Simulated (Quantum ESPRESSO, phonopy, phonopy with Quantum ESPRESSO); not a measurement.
# CaSe (Fm-3m): a volume series of phonon spectra, part 2 of 2

Wanted: mode Grüneisen parameters of CaSe and a free-energy fit over volumes.

What experiment has found for this phase:
- heat capacity C_P per formula unit 48.1 J/mol/K near room temperature (given in “High-Throughput Prediction of Finite-Temperature Properties using the Quasi-Harmonic Approximation”, 2016, arXiv:1603.06924)

Quantum ESPRESSO 7.5; DFT LDA, scalar-relativistic, plane waves, GBRV ultrasoft pseudopotentials.

So far. Step 17 (Self-consistent run, V/V0 1.03): The run ends at a pressure of -1.60 GPa. Step 18 (Zone-centre response): The Born charges sum to zero within 0.038 e; the rest is removed before use. Acoustic frequencies in this log differ from zero by the error of the sum rule, which ph.x does not impose.

The database entry behind the starting cell differs from later determinations by our own check (0.1 to 0.3 % short, probably kX units), so it need not match the best structure at ambient conditions.

### Step 19. Forces on a displaced cell

System of this step: CaSe. Symmetry: Imm2, No. 44, orthorhombic system. Conventional cell: a = 8.272 Å, b = 11.698 Å, c = 8.272 Å, α = 90.00°, β = 90.00°, γ = 90.00°. Nearest to Ca lie 6 Se at 2.91 to 2.94 Å. Ca has 6 Se at 2.92 Å nearest. Nearest to Ca lie 6 Se at 2.92 Å. Nearest to Se lie 6 Ca at 2.92 Å. Farther neighbours and most contacts between anions are not listed.

disp-00001.in reads:

```
 &control
    calculation='scf',
    prefix='x',
    outdir='./tmp',
    pseudo_dir='./pseudo',
    tprnfor=.true.,
    disk_io='none',
 /
 &system
    ibrav=0,
    nat=16,
    ntyp=2,
    ecutwfc=40.0,
    ecutrho=240.0,
    occupations='fixed',
    nbnd=66,
 /
 &electrons
    conv_thr=1.0d-11,
    mixing_beta=0.7,
    electron_maxstep=100,
 /
ATOMIC_SPECIES
 Ca     40.0780  Ca.upf
 Se     78.9710  Se.upf
CELL_PARAMETERS angstrom
     0.000000000    5.849162463    5.849162463
     5.849162463    0.000000000    5.849162463
     5.849162463    5.849162463    0.000000000
ATOMIC_POSITIONS crystal
 Ca     0.002417805   0.000000000   0.000000000
 Ca     0.500000000   0.000000000   0.000000000
 Ca     0.000000000   0.500000000   0.000000000
 Ca     0.500000000   0.500000000   0.000000000
 Ca     0.000000000   0.000000000   0.500000000
 Ca     0.500000000   0.000000000   0.500000000
 Ca     0.000000000   0.500000000   0.500000000
 Ca     0.500000000   0.500000000   0.500000000
 Se     0.250000000   0.250000000   0.250000000
 Se     0.750000000   0.250000000   0.250000000
 Se     0.250000000   0.750000000   0.250000000
 Se     0.750000000   0.750000000   0.250000000
 Se     0.250000000   0.250000000   0.750000000
 Se     0.750000000   0.250000000   0.750000000
 Se     0.250000000   0.750000000   0.750000000
 Se     0.750000000   0.750000000   0.750000000
K_POINTS automatic
 3 3 3 0 0 0
```

Run with:

```
OMP_NUM_THREADS=1 mpirun -n 4 pw.x -nk 4 -in disp-00001.in > disp-00001.out
```

Elapsed: 1.9 min, on 4 MPI ranks of Arm Neoverse V1, shared host.

### Step 20. Lattice dynamics at this volume, V/V0 1.03

This step: DFT LDA, scalar-relativistic, plane waves, GBRV ultrasoft pseudopotentials (phonopy with Quantum ESPRESSO 4.10.0 / 7.5).

Wall time 2.1 min (8 threads); 16 min of CPU time.

No mode is imaginary beyond numerical noise along the path. The highest zone-centre mode (no LO–TO term) moved by -6.1 % for a volume change of +3.0 %.

The time given is that of the 2 pw.x runs on displaced cells behind this step.

### Step 21. Ground state at this cell, V/V0 0.97

This step: DFT LDA, scalar-relativistic, plane waves, GBRV ultrasoft pseudopotentials (Quantum ESPRESSO 7.5).

System of this step: CaSe. Symmetry: Fm-3m, No. 225, cubic system. The conventional cell has a = 5.733 Å, b = 5.733 Å, c = 5.733 Å, α = 90.00°, β = 90.00°, γ = 90.00°. Ca has 6 Se at 2.87 Å nearest. Nearest to Se lie 6 Ca at 2.87 Å. Farther neighbours and most contacts between anions are not listed.

scf.in reads:

```
 &control
    calculation='scf',
    prefix='x',
    outdir='./tmp',
    pseudo_dir='./pseudo',
    tprnfor=.true.,
    tstress=.true.,
 /
 &system
    ibrav=0,
    nat=2,
    ntyp=2,
    ecutwfc=40.0,
    ecutrho=240.0,
    occupations='fixed',
    nbnd=10,
 /
 &electrons
    conv_thr=1.0d-12,
    mixing_beta=0.7,
    electron_maxstep=100,
 /
ATOMIC_SPECIES
 Ca     40.0780  Ca.upf
 Se     78.9710  Se.upf
CELL_PARAMETERS angstrom
     0.000000000    2.866653434    2.866653434
     2.866653434    0.000000000    2.866653434
     2.866653434    2.866653434    0.000000000
ATOMIC_POSITIONS crystal
 Ca     0.000000000   0.000000000   0.000000000
 Se     0.500000000   0.500000000   0.500000000
K_POINTS automatic
 6 6 6 0 0 0
```

Run with:

```
OMP_NUM_THREADS=1 mpirun -n 8 pw.x -nk 8 -in scf.in > scf.out
```

Run time: 2.5 s. Hardware: 8 MPI ranks; 19 s of CPU time.

The run ends at a pressure of 1.86 GPa.

### Step 22. Zone-centre response

ph.in reads:

```
phonons
 &inputph
    prefix='x',
    outdir='./tmp',
    fildyn='x.dyn',
    tr2_ph=1.0d-18,
    epsil=.true.,
 /
0.000000000 0.000000000 0.000000000
```

scf.in is that of step 21.

Run with:

```
OMP_NUM_THREADS=1 mpirun -n 8 ph.x -nk 8 -in ph.in > ph.out
```

Wall time 32 s (8 MPI ranks); 4.2 min of CPU time.

The Born charges sum to zero within 0.044 e; the rest is removed before use. Acoustic frequencies in this log differ from zero by the error of the sum rule, which ph.x does not impose.

### Step 23. Forces on a displaced cell

System of this step: CaSe. Symmetry: Imm2, No. 44, orthorhombic system. Conventional cell: a = 8.108 Å, b = 11.467 Å, c = 8.108 Å, α = 90.00°, β = 90.00°, γ = 90.00°. Nearest to Ca lie 6 Se at 2.85 to 2.88 Å. Ca has 6 Se at 2.87 Å nearest. Nearest to Ca lie 6 Se at 2.87 Å. Nearest to Se lie 6 Ca at 2.87 Å. Farther neighbours and most contacts between anions are not listed.

Edit disp-00001.in of step 19 so:

```diff
@@ -26,7 +26,7 @@
 CELL_PARAMETERS angstrom
-     0.000000000    5.849162463    5.849162463
-     5.849162463    0.000000000    5.849162463
-     5.849162463    5.849162463    0.000000000
+     0.000000000    5.733306868    5.733306868
+     5.733306868    0.000000000    5.733306868
+     5.733306868    5.733306868    0.000000000
 ATOMIC_POSITIONS crystal
- Ca     0.002417805   0.000000000   0.000000000
+ Ca     0.002466663   0.000000000   0.000000000
  Ca     0.500000000   0.000000000   0.000000000
```

Run with:

```
OMP_NUM_THREADS=1 mpirun -n 4 pw.x -nk 4 -in disp-00001.in > disp-00001.out
```

The job ended after 1.9 min (4 MPI ranks; 7.4 min of CPU time).

### Step 24. Phonons, V/V0 0.97

This step: DFT LDA, scalar-relativistic, plane waves, GBRV ultrasoft pseudopotentials (phonopy with Quantum ESPRESSO 4.10.0 / 7.5).

Wall time 2.1 min (8 threads); 16 min of CPU time.

Phonopy, LO-TO term from ph.x's tensors. Phonon branches along the path, in cm⁻¹:

```tsv
point	branch 1	branch 2	branch 3	branch 4	branch 5	branch 6
Γ	0	0	0	204	204	277
halfway	69	69	147	212	212	230
X	83	83	123	211	211	225
halfway	88	99	121	208	214	225
U	102	115	129	197	221	226
jump to K	102	115	129	197	221	226
halfway	79	114	138	173	218	258
Γ	0	0	0	204	204	277
halfway	88	88	118	193	193	274
L	134	134	168	174	174	271
halfway	119	120	149	185	205	248
W	107	107	138	194	223	223
halfway	92	110	119	205	216	225
X	83	83	123	211	211	225
```

No mode is imaginary beyond numerical noise along the path. The highest zone-centre mode (no LO–TO term) moved by +6.3 % for a volume change of -3.0 %.

The time given is that of the 2 pw.x runs on displaced cells behind this step.

### Step 25. Self-consistent run, V/V0 1.05

This step: DFT LDA, scalar-relativistic, plane waves, GBRV ultrasoft pseudopotentials (Quantum ESPRESSO 7.5).

System of this step: CaSe. It takes space group Fm-3m (No. 225, cubic). Conventional cell: a = 5.887 Å, b = 5.887 Å, c = 5.887 Å, α = 90.00°, β = 90.00°, γ = 90.00°. Ca has 6 Se at 2.94 Å nearest. Se has 6 Ca at 2.94 Å nearest. Farther neighbours and most contacts between anions are not listed.

Edit scf.in of step 22 so:

```diff
@@ -26,5 +26,5 @@
 CELL_PARAMETERS angstrom
-     0.000000000    2.866653434    2.866653434
-     2.866653434    0.000000000    2.866653434
-     2.866653434    2.866653434    0.000000000
+     0.000000000    2.943389345    2.943389345
+     2.943389345    0.000000000    2.943389345
+     2.943389345    2.943389345    0.000000000
 ATOMIC_POSITIONS crystal
```

Run with:

```
OMP_NUM_THREADS=1 mpirun -n 8 pw.x -nk 8 -in scf.in > scf.out
```

The job ended after 2.7 s (8 MPI ranks).

The run ends at a pressure of -2.54 GPa.

### Step 26. Born charges and dielectric tensor

ph.in is that of step 22.

scf.in is that of step 25.

Run with:

```
OMP_NUM_THREADS=1 mpirun -n 8 ph.x -nk 8 -in ph.in > ph.out
```

It took 33 s on 8 MPI ranks.

ε∞:

```
6.06 0.00 0.00
0.00 6.06 0.00
0.00 0.00 6.06
```

The Born charges sum to zero within 0.036 e; the rest is removed before use. Acoustic frequencies in this log differ from zero by the error of the sum rule, which ph.x does not impose.

### Step 27. Forces on a displaced cell

System of this step: CaSe. The structure is orthorhombic, space group Imm2 (No. 44). The conventional cell has a = 8.325 Å, b = 11.774 Å, c = 8.325 Å, α = 90.00°, β = 90.00°, γ = 90.00°. Nearest to Ca lie 6 Se at 2.93 to 2.96 Å. Ca has 6 Se at 2.94 Å nearest. Nearest to Ca lie 6 Se at 2.94 Å. Nearest to Se lie 6 Ca at 2.94 Å. Farther neighbours and most contacts between anions are not listed.

Edit disp-00001.in of step 23 so:

```diff
@@ -26,7 +26,7 @@
 CELL_PARAMETERS angstrom
-     0.000000000    5.733306868    5.733306868
-     5.733306868    0.000000000    5.733306868
-     5.733306868    5.733306868    0.000000000
+     0.000000000    5.886778690    5.886778690
+     5.886778690    0.000000000    5.886778690
+     5.886778690    5.886778690    0.000000000
 ATOMIC_POSITIONS crystal
- Ca     0.002466663   0.000000000   0.000000000
+ Ca     0.002402356   0.000000000   0.000000000
  Ca     0.500000000   0.000000000   0.000000000
```

Run with:

```
OMP_NUM_THREADS=1 mpirun -n 4 pw.x -nk 4 -in disp-00001.in > disp-00001.out
```

Run time: 2 min. Hardware: 4 MPI ranks.

### Step 28. Phonons, V/V0 1.05

This step: DFT LDA, scalar-relativistic, plane waves, GBRV ultrasoft pseudopotentials (phonopy with Quantum ESPRESSO 4.10.0 / 7.5).

It took 2 min on 8 threads; 15 min of CPU time.

Phonopy, LO-TO term from ph.x's tensors. The phonon branches at the labelled points (cm⁻¹):

```tsv
point	branch 1	branch 2	branch 3	branch 4	branch 5	branch 6
Γ	0	0	0	172	172	253
halfway	68	68	126	180	180	211
X	83	83	122	176	176	186
halfway	86	96	120	173	180	187
U	94	115	120	164	189	191
jump to K	94	115	120	164	189	191
halfway	78	97	122	145	185	237
Γ	0	0	0	172	172	253
halfway	76	76	108	163	163	251
L	116	116	147	147	153	249
halfway	108	110	136	156	172	222
W	107	107	122	168	187	187
halfway	92	102	118	173	181	188
X	83	83	122	176	176	186
```

No mode is imaginary beyond numerical noise along the path. The highest zone-centre mode (no LO–TO term) moved by -10.1 % for a volume change of +5.0 %.

The time given is that of the 2 pw.x runs on displaced cells behind this step.

### Step 29. How the modes move with volume

This step: DFT LDA, scalar-relativistic, plane waves, GBRV ultrasoft pseudopotentials (phonopy 4.10.0).

Numbers from this step:

```yaml
share_of_modes_with_a_negative_grueneisen_parameter: 0.001
```

Mean Grüneisen, by row:

```tsv
T (K)	heat-capacity-weighted mean	root mean square
50	1.147	1.332
100	1.359	1.517
200	1.426	1.569
300	1.438	1.579
500	1.444	1.584
800	1.446	1.585
```

Table of mean mode Grueneisen parameter by wavenumber:

```tsv
wavenumber (cm⁻¹)	mean mode Grueneisen parameter
4	-
13	-
22	0.175
31	1.66
40	0.649
49	1.14
58	0.637
67	0.664
76	0.914
85	0.519
94	0.748
103	0.854
112	1.03
120	1.17
129	1.19
138	1.21
147	1.32
156	1.62
165	2.13
174	2.14
183	2.11
192	2.1
201	2.1
210	2.06
218	1.77
227	1.49
236	1.3
245	1.18
254	1.15
263	1.12
```

Volume series, by row:

```tsv
V/V0	V (Å³/atom)	pressure (GPa)	E - E0 (meV/atom)	gap (eV)	zero-point energy (meV/atom)	lowest on the path (cm⁻¹)	highest at Gamma without the LO-TO term (cm⁻¹)
0.97	23.56	1.862	4.275	1.615	30.67	0	203.5
0.985	23.92	0.892	1.084	1.661	29.96	0	197.4
1	24.29	-0.005	0	1.705	29.27	0	191.3
1.015	24.65	-0.835	0.838	1.747	28.59	0	185.4
1.03	25.01	-1.603	3.54	1.786	27.92	0	179.6
1.05	25.5	-2.54	9.735	1.835	27.05	0	171.9
```

Table of optical frequency at Gamma without the LO-TO term, mode 4 by V/V0:

```tsv
V/V0	optical frequency at Gamma without the LO-TO term, mode 4 (cm⁻¹)
0.9700	203
0.9850	197
1.0000	191
1.0150	185
1.0300	180
1.0500	172
```

Grüneisen at points, by row:

```tsv
point	branch	frequency (cm⁻¹)	mode Grüneisen parameter
Γ	4	191.3	2.08
Γ	6	267.6	1.13
X	1	83.3	-0.01
X	3	122.7	0
X	4	197.8	2.22
X	6	210.1	2.32
U	1	98.6	1.01
U	2	115.3	0.05
U	3	125.5	0.86
U	4	184.5	2.25
U	5	209.5	1.81
U	6	211.8	2.19
K	1	98.6	1.01
K	2	115.3	0.05
K	3	125.5	0.86
K	4	184.5	2.25
K	5	209.5	1.81
K	6	211.8	2.19
L	1	127.2	1.8
L	3	161.9	1.18
L	4	163.4	2.07
L	6	262.2	1.08
W	1	107.3	0.05
W	3	131.8	1.6
W	4	183.8	1.79
W	5	209.1	2.17
```

### Step 30. Free-energy fit

This step gave:

```
volume expansion coefficient at 300 K : 43.53 1e-6/K
isothermal bulk modulus at 300 K      : 54.07 GPa
C_P at 300 K                          : 24.22 J/mol-atom/K
Grüneisen parameter at 300 K          : 1.472
```

Table of energy (each curve on its own zero) by volume; values in meV/atom:

```tsv
volume (Å³/atom)	static	F at 0 K	F at 300 K	F at 900 K
23.557	4.27	6.03	8.83	17.2
23.922	1.08	2.14	3.87	9.04
24.286	0	0.36	1	2.89
24.650	0.84	0.52	0.06	-1.37
25.015	3.54	2.55	0.96	-3.83
25.500	9.74	7.88	4.76	-4.5
```

Phonopy-qha, vinet fit of F(V) at each temperature; no electronic free energy. Qha vinet, by row:

```tsv
T (K)	fitted volume (Å³/atom)	alpha_V (1e-6/K)	B_T (GPa)	C_P (J/mol-atom/K)	Grueneisen
100	24.46	27.37	56.02	16.61	1.359
150	24.5	35.75	55.55	20.75	1.424
200	24.55	39.76	55.06	22.62	1.449
250	24.6	42.03	54.57	23.61	1.463
300	24.65	43.53	54.07	24.22	1.472
350	24.7	44.64	53.58	24.63	1.479
400	24.76	45.53	53.09	24.93	1.486
450	24.82	46.31	52.6	25.18	1.491
500	24.88	47	52.11	25.38	1.497
550	24.93	47.65	51.62	25.56	1.502
600	24.99	48.27	51.14	25.73	1.508
650	25.05	48.86	50.66	25.88	1.513
700	25.12	49.44	50.18	26.03	1.518
750	25.18	50.01	49.71	26.17	1.523
800	25.24	50.58	49.23	26.32	1.528
```

The volume expansion coefficient, phonopy-qha, Vinet by temperature:

temperature (K), volume expansion coefficient, phonopy-qha, Vinet (1e-6/K) and a bar from the least value:
```
       75       19.9 
      100       27.4 #######
      125       32.4 ############
      150       35.8 ###############
      175       38.1 ##################
      200       39.8 ###################
      225       41.0 #####################
      250       42.0 ######################
      275       42.8 ######################
      300       43.5 #######################
      325       44.1 ########################
      350       44.6 ########################
      375       45.1 #########################
      400       45.5 #########################
      425       45.9 #########################
      450       46.3 ##########################
      475       46.7 ##########################
      500       47.0 ##########################
      525       47.3 ###########################
      550       47.6 ###########################
      575       48.0 ###########################
      600       48.3 ############################
      625       48.6 ############################
      650       48.9 ############################
      675       49.1 #############################
      700       49.4 #############################
      725       49.7 #############################
      750       50.0 #############################
      775       50.3 ##############################
      800       50.6 ##############################
```

The fit gives a volume expansion of 43.5 × 10⁻⁶/K at 300 K.

### Step 31. Outcome

```json
{"volume expansion coefficient at 300 K": "43.53 1e-6/K", "isothermal bulk modulus at 300 K": "54.07 GPa", "C_P at 300 K": "24.22 J/mol-atom/K", "Grüneisen parameter at 300 K": "1.472", "mean mode Grüneisen parameter at 300 K": "1.44"}
```

What this shows: Near room temperature CaSe expands by 43.5 × 10⁻⁶/K in volume by LDA, with C_P = 24.2 J/(mol K) per mole of atoms and B_T = 54.1 GPa. The q-mesh is coarse, and the expansion can converge slowly with it. The table stops at 800 K because beyond it the fitted volume comes within 1 % of the largest computed cell, where the fit loses its support. C_P at room temperature is 97 % of the classical 3R an atom. A measured heat capacity per formula unit near room temperature is 48.1 J/mol/K (arXiv:1603.06924); the calculated 48.4 J/mol/K differs by +1 %. The heat-capacity-weighted Grüneisen parameter goes from 1.15 at 50 K to 1.45 at 800 K. Weighting γ by the density of states and each mode's heat capacity at 300 K, modes below 90 cm⁻¹ give about 5 % of the sum of γC that drives the expansion, those up to 180 cm⁻¹ 47 % and the rest 48 %. Among the labelled points γ is largest for branch 6 at X (210 cm⁻¹, 2.3) and most negative for branch 1 at X (83.3 cm⁻¹, -0.01). The supercell is small: only its own wavevectors are exact, and branches between them are interpolated and can be misplaced.

[Logs are printed without paths, hosts, clocks, repeated set-up lines and the standing remarks that a program may print on its own settings, such as how far it seeks lower states.]

[Hosts, paths, dates, database ids (printed as entryN), source tags and the programs' standing remarks are cut or masked in the printed files.]

[A step with changed settings may run another functional than the one named; its input shows which.]

[Of the runs on displaced cells, only some may be shown.]
